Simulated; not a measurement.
**From PBEsol to G0W0: HfIN (layers cut from the bulk crystal)**

How far does one-shot GW move the PBEsol gap of HfIN (layers cut from the bulk crystal)?

Main program and level: unnamed code; PBEsol, then G0W0 on it, plane waves, PAW.

This is a report of a sequence of runs, with most program output left out.

**1. The starting structure**

The cell holds 12 atoms: 4 I, 4 Hf and 4 N. Its edges and angles: a = 3.693 Å, b = 3.693 Å, c = 62.600 Å, α = 90.0°, β = 90.0°, γ = 120.0°. It derives from HfIN. Regions: layer 1, 6 atoms (2 I, 2 Hf and 2 N); layer 2, 6 atoms (2 I, 2 Hf and 2 N). Vacuum lies along c.

Coordinates:

```xyz
12
Lattice="3.6928 0.0000 0.0000 -1.8464 3.1980 0.0000 0.0000 0.0000 62.6000" Properties=species:S:1:pos:R:3
I     1.5156    1.2570   22.4523
Hf   -0.3308    2.3230   24.6518
N     3.3620    0.1910   25.0466
N    -0.3308    2.3230   26.7748
Hf    3.3620    0.1910   27.1696
I     1.5156    1.2570   29.3691
I     3.3620    0.1910   33.2309
Hf    1.5156    1.2570   35.4304
N    -0.3308    2.3230   35.8252
N     1.5156    1.2570   37.5534
Hf   -0.3308    2.3230   37.9482
I     3.3620    0.1910   40.1477
```

The start is a generated structure, not a measured one. In the band run's own cell and settings the largest force is 0.11 eV/Å. Spin-orbit coupling is left out unless a step names it. The Coulomb interaction is cut off across the vacuum.

The logs state that the PAW files were generated under PBE.

**2. Relaxation**

The structure is relaxed first.

This step: DFT, PBEsol-D3(BJ), plane waves, PAW; PAW set soft_1.

File input.yaml:

```yaml
crystal:
  lattice:
    - [3.6927611012, 0.0, 0.0]
    - [-1.8463805506, 3.1980249237, 0.0]
    - [0.0, 0.0, 62.6]
  atoms:
    - { symbol: I, position: [0.60695307, 0.39304693, 0.3586622646] }
    - { symbol: Hf, position: [0.27361974, 0.72638026, 0.3937986288] }
    - { symbol: "N", position: [0.94028641, 0.05971359, 0.4001051757] }
    - { symbol: "N", position: [0.27361974, 0.72638026, 0.4277119392] }
    - { symbol: Hf, position: [0.94028641, 0.05971359, 0.434018486] }
    - { symbol: I, position: [0.60695307, 0.39304693, 0.4691548503] }
    - { symbol: I, position: [0.94028641, 0.05971359, 0.5308451497] }
    - { symbol: Hf, position: [0.60695307, 0.39304693, 0.565981514] }
    - { symbol: "N", position: [0.27361974, 0.72638026, 0.5722880608] }
    - { symbol: "N", position: [0.60695307, 0.39304693, 0.5998948243] }
    - { symbol: Hf, position: [0.27361974, 0.72638026, 0.6062013712] }
    - { symbol: I, position: [0.94028641, 0.05971359, 0.6413377354] }
  periodic: [true, true, false]
kpoints:
  mp_grid: { grid: [6, 6, 1] }
hamiltonian:
  xc: pbesol
  dispersion: d3bj
  pseudopotentials: { kind: paw, paw: { folder: soft_1 }, xc_functional: pbe }
scf:
  occupations: { method: fermi_dirac, width: 0.02 }
relax:
  f_tol: 0.01
  max_steps: 100
  cell: {}
output:
  write_density: true
  write_potential: true
  elf: true
  volumetric_format: npy
```

Command:

```
dft run input.yaml --threads 2 --pin off --max-ram 92160MiB --backend cuda --events-out ev --progress --plain --runs-dir out --devices 1 --max-vram 13GiB
```

Wall time 40 s (1 × NVIDIA H100 80GB HBM3 (shared by 6 runs) with 2 threads of AMD EPYC 7R13 (Zen 3), shared host); peak memory 1.2 GiB.

Step by step:

| step | energy less that of the first step (eV) | largest force component (eV/Å) | volume (Å³) |
| --- | --- | --- | --- |
| 1 | 0.0000 | 0.3042 | 739.28 |
| 2 | -0.1156 | 0.4000 | 716.33 |
| 3 | -0.1931 | 0.1358 | 715.52 |
| 4 | -0.1952 | 0.1223 | 717.54 |
| 5 | -0.2006 | 0.0323 | 718.54 |
| 6 | -0.2010 | 0.0497 | 717.60 |
| 7 | -0.2010 | 0.0008 | 718.01 |
| 8* | -0.1956 | 0.0008 | 718.01 |
| 9 | -0.1957 | 0.0004 | 717.78 |
| 10* | -0.1956 | 0.0004 | 717.78 |

Relaxation steps marked * repeat the geometry before them on a plane-wave basis chosen anew for their cell, so energy and pressure can jump there.

The run keeps the 12 symmetry operations that it works with, so distortions that break them were not tested.

| cell as run | before | after | change |
| --- | --- | --- | --- |
| a (Å) | 3.693 | 3.639 | -1.5 % |
| b (Å) | 3.693 | 3.639 | -1.5 % |

The atoms that moved most (Å, along periodic axes as changes of fractional coordinates times the final cell, across vacuum about the mean position):

| atom | dx | dy | dz | length |
| --- | --- | --- | --- | --- |
| I12 | 0.000 | 0.000 | -0.361 | 0.361 |
| I1 | 0.000 | 0.000 | 0.361 | 0.361 |
| Hf5 | 0.000 | 0.000 | 0.345 | 0.345 |
| Hf8 | 0.000 | 0.000 | -0.345 | 0.345 |
| N9 | 0.000 | 0.000 | -0.344 | 0.344 |
| N4 | 0.000 | 0.000 | 0.344 | 0.344 |
| N10 | 0.000 | 0.000 | -0.335 | 0.335 |
| N3 | 0.000 | 0.000 | 0.335 | 0.335 |

The program's warnings for this run: band table not solved further.

**3. The PBEsol band structure**

Levels along a band path and on the mesh show where this functional puts the band edges.

This step: DFT, PBEsol, plane waves, PAW; PAW set soft_1.

The cell differs from the one that the last finished run ended in (c 62.600 → 57.100 Å).

File input.yaml:

```yaml
crystal:
  lattice:
    - [3.6386753935, 0.0, 0.0]
    - [-1.8193376967, 3.1511853269, 0.0]
    - [0.0, 0.0, 57.1]
  atoms:
    - { symbol: I, position: [0.6069530733, 0.3930469267, 0.3513734926] }
    - { symbol: Hf, position: [0.27361974, 0.72638026, 0.3894079724] }
    - { symbol: "N", position: [0.9402864067, 0.0597135933, 0.3963439252] }
    - { symbol: "N", position: [0.27361974, 0.72638026, 0.4267666621] }
    - { symbol: Hf, position: [0.9402864067, 0.0597135933, 0.433697563] }
    - { symbol: I, position: [0.6069530733, 0.3930469267, 0.4716045583] }
    - { symbol: I, position: [0.9402864067, 0.0597135933, 0.5283954417] }
    - { symbol: Hf, position: [0.6069530733, 0.3930469267, 0.566302437] }
    - { symbol: "N", position: [0.27361974, 0.72638026, 0.5732333379] }
    - { symbol: "N", position: [0.6069530733, 0.3930469267, 0.6036560748] }
    - { symbol: Hf, position: [0.27361974, 0.72638026, 0.6105920276] }
    - { symbol: I, position: [0.9402864067, 0.0597135933, 0.6486265074] }
  periodic: [true, true, false]
kpoints:
  mp_grid: { grid: [6, 6, 1] }
  band_path:
    path:
      - [0, 0, 0]
      - [0.5, 0, 0]
      - [0.3333333333333, 0.3333333333333, 0]
      - [0, 0, 0]
    npoints: 10
hamiltonian:
  xc: pbesol
  pseudopotentials: { kind: paw, paw: { folder: soft_1 }, xc_functional: pbe }
scf:
  occupations: { method: fermi_dirac, width: 0.02 }
  n_extra_bands: 8
output:
  eigenvalues: true
  forces: true
  stress: true
  write_density: true
  write_potential: true
  elf: true
  volumetric_format: npy
```

Wall time 13 s (1 × NVIDIA H100 80GB HBM3 (shared by 6 runs) with 2 threads); peak memory 1.3 GiB; 13 s of CPU time.

Numbers from this step:

- filled bands: 96
- gap: 0.8567 eV
- valence top at: Γ
- conduction bottom at: K
- least direct gap: 2.075 eV
- cell height: 57.10 Å
- thickness between outer atoms: 16.97 Å
- ionisation potential (top face): 4.891 eV
- electron affinity (top face): 4.034 eV

Over mesh and path the gap is 0.857 eV, from k = Γ to k = (0.333, 0.333, 0.000). The least direct gap found is 2.075 eV, at k = Γ. The program's warnings for this run: xc potential rough in thin density.

The electronic bands at the labelled points (eV, zero at the top of the highest nominally filled band):

| point | band 93 | band 94 | band 95 | band 96 | band 97 | band 98 | band 99 | band 100 |
| --- | --- | --- | --- | --- | --- | --- | --- | --- |
| Γ | -0.06 | -0.06 | 0.00 | 0.00 | 2.07 | 2.15 | 2.16 | 2.16 |
| halfway | -1.11 | -1.02 | -0.91 | -0.80 | 2.43 | 2.56 | 2.57 | 2.62 |
| M | -1.61 | -1.57 | -1.57 | -1.49 | 1.93 | 1.96 | 2.84 | 2.90 |
| halfway | -1.83 | -1.83 | -1.53 | -1.51 | 1.24 | 1.29 | 2.59 | 2.59 |
| K | -2.36 | -2.24 | -1.31 | -1.31 | 0.86 | 0.86 | 2.17 | 2.17 |
| halfway | -1.44 | -1.30 | -1.14 | -0.98 | 2.26 | 2.33 | 2.81 | 2.89 |
| Γ | -0.06 | -0.06 | 0.00 | 0.00 | 2.07 | 2.15 | 2.16 | 2.16 |

ELF in the ca plane at fractional y = 0.060, with atoms of N and Hf and I within 0.2 Å of it. It is the smooth field of the valence electrons, not physical close to the nuclei.

Ten even steps from '0' (0.00) to '9' (0.77), each cell a mean:
```
00597454477410000001368536369974100000000000
00498533587311000011258643479973100000000000
20279866885111111111137876799852000000000000
62037888862112222221114888887520000000000000
84002445421123322332111345432100000000000000
94000122210123322333211122110000000000000000
83014666531122322232112566654200000000000000
51148988973112211221125888998631000000000000
10289755786211111111148865689963100000000000
00498433477310000001268633379974100000000000
```
Columns run along c (16.0 Å, from fractional 0.49 to 0.77 of the cell), rows up along a (3.6 Å). Atoms in or near the plane, at fractional coordinates: I at (0.53, 0.94), I at (0.65, 0.94).

Electrostatic potential energy in the ca plane at fractional y = 0.060, with atoms of N and Hf and I within 0.2 Å of it. With pseudopotentials it is smooth inside the atoms' cores, unlike the true potential.

Ten even steps from '0' (-42 eV) to '9' (0 eV), each cell a mean:
```
99999999999700046114216899999995059406899999
99999999999831267301026899999997113117899999
99999999999877788632358899999998511258888899
99999888888877888876788888899999877788877889
99998767888766789988899876789999999998766788
99998766887666789999999876689999999998766678
99998777888767889888889877789999998898876788
99999888998888888765678888899999865688888889
99999999999875687521147899999998400048888899
99999999999820056212116899999996036216899999
```
Columns run along c (16.0 Å, from fractional 0.31 to 0.59 of the cell; values clipped at the 3rd and 97th percentile), rows up along a (3.6 Å). Atoms in or near the plane, at fractional coordinates: N at (0.40, 0.94), Hf at (0.43, 0.94), I at (0.53, 0.94).

**4. G0W0 on the 6×6×1 mesh**

G0W0 replaces the xc potential by a self-energy built once from the orbitals of the start. Levels are corrected in the window of bands that the input names, at points of the mesh.

This step: G0W0 on PBEsol, plane waves, PAW; PAW set soft_1.

Changes to input.yaml since step 3:

```diff
@@ -21,9 +21,2 @@
   mp_grid: { grid: [6, 6, 1] }
-  band_path:
-    path:
-      - [0, 0, 0]
-      - [0.5, 0, 0]
-      - [0.3333333333333, 0.3333333333333, 0]
-      - [0, 0, 0]
-    npoints: 10
 hamiltonian:
@@ -32,11 +25,9 @@
 scf:
-  occupations: { method: fermi_dirac, width: 0.02 }
-  n_extra_bands: 8
-output:
-  eigenvalues: true
-  forces: true
-  stress: true
-  write_density: true
-  write_potential: true
-  elf: true
-  volumetric_format: npy
+  occupations: { method: fixed }
+  convergence: { dr2_threshold: 1.0e-10 }
+gw:
+  n_empty_bands: 779
+  ecut_chi: 65.0
+  qp_bands: [v4, c4]
+  qp_kpoints: band_edges
+  screening: { model: contour_deformation }
```

Wall time 1.7 min (1 × NVIDIA H100 80GB HBM3 (shared by 6 runs) with 2 threads); peak memory 3.6 GiB.

This step gave:

- bands summed: 875
- plane waves in the screening matrix: 825
- q-points in the mesh: 36
- G0W0 gap over the corrected points: 2.156 eV
- k of the valence top: 0, 0, 0
- k of the conduction bottom: 0.3333, 0.3333, 0
- starting gap on the mesh: 0.8567 eV
- Z at the valence top: 0.7916
- Z at the conduction bottom: 0.7923
- least direct G0W0 gap over the corrected points: 3.064 eV

Over 6 of 7 irreducible mesh points the G0W0 gap is 2.156 eV, from k = Γ to k = (0.333, 0.333, 0.000). The PBEsol gap of this run on the mesh is 0.857 eV. The two states that bound the G0W0 gap lie that far apart at the start, so the correction of the gap is 2.156 − 0.857 = +1.299 eV. The program's warnings for this run: metallic iterate.

Labels follow the order of the start: v1 is the top filled band, c1 the lowest empty one; levels that stay degenerate share a row, the window can cut a multiplet, doubted levels are not marked in this list, bands outside the window were not corrected, and the list may be a part of the corrected levels. Levels before and after the correction, in eV, zero at the valence-band top of each column:

|  | conduction bottom | valence top |
| --- | --- | --- |
| Kohn-Sham | 0.86 | 0.00 |
| G0W0 | 2.16 | 0.00 |

|  | level | occupation | energy (eV) |
| --- | --- | --- | --- |
| Kohn-Sham | Γ v3 | 2 | -0.060 |
| Kohn-Sham | Γ v2-v1 | 2 | 0.000 |
| Kohn-Sham | Γ c1 | 0 | 2.075 |
| Kohn-Sham | Γ c2 | 0 | 2.155 |
| Kohn-Sham | Γ c3 | 0 | 2.159 |
| Kohn-Sham | (0.333 0.333 0) v3 | 2 | -2.245 |
| Kohn-Sham | (0.333 0.333 0) v2-v1 | 2 | -1.315 |
| Kohn-Sham | (0.333 0.333 0) c1-c2 | 0 | 0.857 |
| Kohn-Sham | (0.333 0.333 0) c3 | 0 | 2.168 |
| G0W0 | Γ v3 | 2 | -0.092 |
| G0W0 | Γ v2-v1 | 2 | 0.000 |
| G0W0 | Γ c1 | 0 | 3.064 |
| G0W0 | Γ c2 | 0 | 3.167 |
| G0W0 | Γ c3 | 0 | 3.540 |
| G0W0 | (0.333 0.333 0) v3 | 2 | -2.110 |
| G0W0 | (0.333 0.333 0) v2-v1 | 2 | -0.938 |
| G0W0 | (0.333 0.333 0) c1-c2 | 0 | 2.156 |
| G0W0 | (0.333 0.333 0) c3 | 0 | 3.489 |

The parts of the quasiparticle energy for the two states that bound the G0W0 gap, in eV on the run's own scale (QP = start + Σx + Σc − Vxc, with Σc at the quasiparticle energy):

| edge | k | band | start | Σx | Σc | Vxc | Z | QP |
| --- | --- | --- | --- | --- | --- | --- | --- | --- |
| valence top | Γ | 95 | −4.891 | −18.546 | 1.632 | −16.473 | 0.792 | −5.333 |
| conduction bottom | (0.333, 0.333, 0.000) | 97 | −4.034 | −11.434 | −3.696 | −15.988 | 0.792 | −3.177 |

**5. Spin-orbit coupling in PBEsol**

This run has two-component orbitals with spin-orbit coupling.

This step: DFT, PBEsol with spin-orbit coupling, plane waves, PAW; PAW set soft_1.

Changes to input.yaml since step 4:

```diff
@@ -21,13 +21,17 @@
   mp_grid: { grid: [6, 6, 1] }
+  band_path:
+    path: [[0.0, 0.0, 0.0], [0.5, 0.0, 0.0], [0.3333333333, 0.3333333333, 0.0]]
+    npoints: 1
 hamiltonian:
   xc: pbesol
-  pseudopotentials: { kind: paw, paw: { folder: soft_1 }, xc_functional: pbe }
+  pseudopotentials: { kind: paw_fr, paw: { folder: soft_1 }, xc_functional: pbe }
 scf:
-  occupations: { method: fixed }
-  convergence: { dr2_threshold: 1.0e-10 }
-gw:
-  n_empty_bands: 779
-  ecut_chi: 65.0
-  qp_bands: [v4, c4]
-  qp_kpoints: band_edges
-  screening: { model: contour_deformation }
+  occupations: { method: fermi_dirac, width: 0.02 }
+  n_extra_bands: 16
+magnetization:
+  noncollinear: true
+  spin_orbit: true
+output:
+  eigenvalues: true
+  forces: true
+  stress: true
```

Elapsed: 20 s, on 1 × NVIDIA H100 80GB HBM3 (shared by 6 runs) with 2 threads; peak memory 1.5 GiB.

Numbers from this step:

- gap: 0.4364 eV
- valence top at: Γ
- conduction bottom at: K
- least direct gap: 1.595 eV
- cell height: 57.10 Å
- thickness between outer atoms: 16.97 Å
- ionisation potential (top face): 4.464 eV
- electron affinity (top face): 4.028 eV

Over mesh and listed points the gap is 0.436 eV, from k = Γ to k = (0.333, 0.333, 0.000). The least direct gap found is 1.595 eV, at k = Γ. PBEsol+SOC against PBEsol: 0.436 − 0.857 = −0.421 eV, with the same mesh, set of files (read in its fully relativistic form for the spin-orbit run) and cutoff, and both edges at the same k points. The spin-orbit run sees mesh and listed points alone, so its gap is an upper bound: the coupling can move an edge off these points, and the change over the zone, its sign included where it is small, is not known.

**6. Side by side**

Each gap is the least one over the points named; times are wall times on shared hosts, not benchmarks. A G0W0 time includes the run's own self-consistent start. Runs with listed points see these and the mesh alone, so an edge that moves elsewhere is missed. Rows marked * are further runs, not shown as steps, whose inputs differ from the G0W0 step on the same start in the columns given; solver thresholds can differ too.

| level | mesh | files, cutoff | bands summed, screening | points | gap (eV) | valence top | conduction bottom | least direct gap (eV) | time |
| --- | --- | --- | --- | --- | --- | --- | --- | --- | --- |
| PBEsol | 6×6×1 | soft_1 PAW, 420 eV | - | mesh and path | 0.857 | Γ | (0.333, 0.333, 0.000) | 2.075 | 13 s |
| PBEsol+SOC | 6×6×1 | soft_1 PAW, 420 eV | - | mesh and listed points | 0.436 | Γ | (0.333, 0.333, 0.000) | 1.595 | 20 s |
| G0W0@PBEsol* | 6×6×1 | soft_1 PAW, 420 eV | 417, 36 eV | 6 of 7 irreducible mesh points | 2.052 | Γ | (0.333, 0.333, 0.000) | 2.853 | 50 s |
| G0W0@PBEsol | 6×6×1 | soft_1 PAW, 420 eV | 875, 65 eV | 6 of 7 irreducible mesh points | 2.156 | Γ | (0.333, 0.333, 0.000) | 3.064 | 1.7 min |

**7. Summary of results**

* PBEsol gap over mesh and path: 0.857 eV, from k = Γ to k = (0.333, 0.333, 0.000)
* G0W0@PBEsol gap over 6 of 7 irreducible mesh points: 2.156 eV, from k = Γ to k = (0.333, 0.333, 0.000)
* PBEsol+SOC gap over mesh and listed points: 0.436 eV
* GW settings: 6×6×1 mesh, 779 empty bands, screening to 65 eV, PAW set soft_1 files
* known limits: finite bands, screening cutoff and k mesh; no spin-orbit coupling in G0W0; screening cutoff under 40 eV in some runs

What this shows: Over 6 of 7 irreducible mesh points the G0W0 gap is 2.156 eV, from k = Γ to k = (0.333, 0.333, 0.000). The PBEsol gap of this run on the mesh is 0.857 eV. The two states that bound the G0W0 gap lie that far apart at the start, so the correction of the gap is 2.156 − 0.857 = +1.299 eV. The valence state moves by −5.333 − (−4.891) = −0.442 eV and the conduction state by −3.177 − (−4.034) = +0.857 eV, on the run's own scale; with 417 bands the edge states move by −0.078 and +1.117 eV, so the split between the edges depends on the bands and cutoff. Both edges that PBEsol shows over mesh and path lie at k points where levels were corrected. Levels at other points were not corrected, so a lower G0W0 gap elsewhere in the zone is not ruled out. From 417 bands and 36 eV to 875 bands and 65 eV the gap moves by 2.156 − 2.052 = +0.104 eV; bands and screening cutoff rise together, so their parts are not told apart. Two runs can't test a law of convergence, so the limit is not known. PBEsol+SOC against PBEsol: 0.436 − 0.857 = −0.421 eV, with the same mesh, set of files (read in its fully relativistic form for the spin-orbit run) and cutoff, and both edges at the same k points. The spin-orbit run sees mesh and listed points alone, so its gap is an upper bound: the coupling can move an edge off these points, and the change over the zone, its sign included where it is small, is not known. What spin-orbit coupling does to the G0W0 levels was not computed, so no sum with the G0W0 gap is formed. For the G0W0 step: the program's warnings for this run: metallic iterate. For the further run with 417 bands on the 6×6×1 mesh, the program warns: metallic iterate. The G0W0 runs are scalar-relativistic. No pair of G0W0 runs that differ in the mesh alone is shown (6×6×1 is a supercell whose nearest images lie 22 Å apart), so the error from the mesh is not known here. G0W0 is shown with one set of atomic data (soft_1 PAW), so the error from the files is not known here. A screening cutoff under 40 eV is crude: G0W0@PBEsol with 417 bands at 36 eV.

[Paths, hosts, dates, memory and timing lines, banners, echoed tables and standing remarks are left out of the program output.]

[Logs are printed without paths, hosts, clocks, repeated set-up lines and the standing remarks that a program may print on its own settings, such as how far it seeks lower states.]

[Runs of the session that timed out or met a known fault of the program may be left out.]

[Cells called generated may have been cut or substituted from an entry of the Crystallography Open Database or the Materials Project.]

[Hosts, paths, dates, database ids (printed as entryN), source tags and the programs' standing remarks are cut or masked in the printed files.]
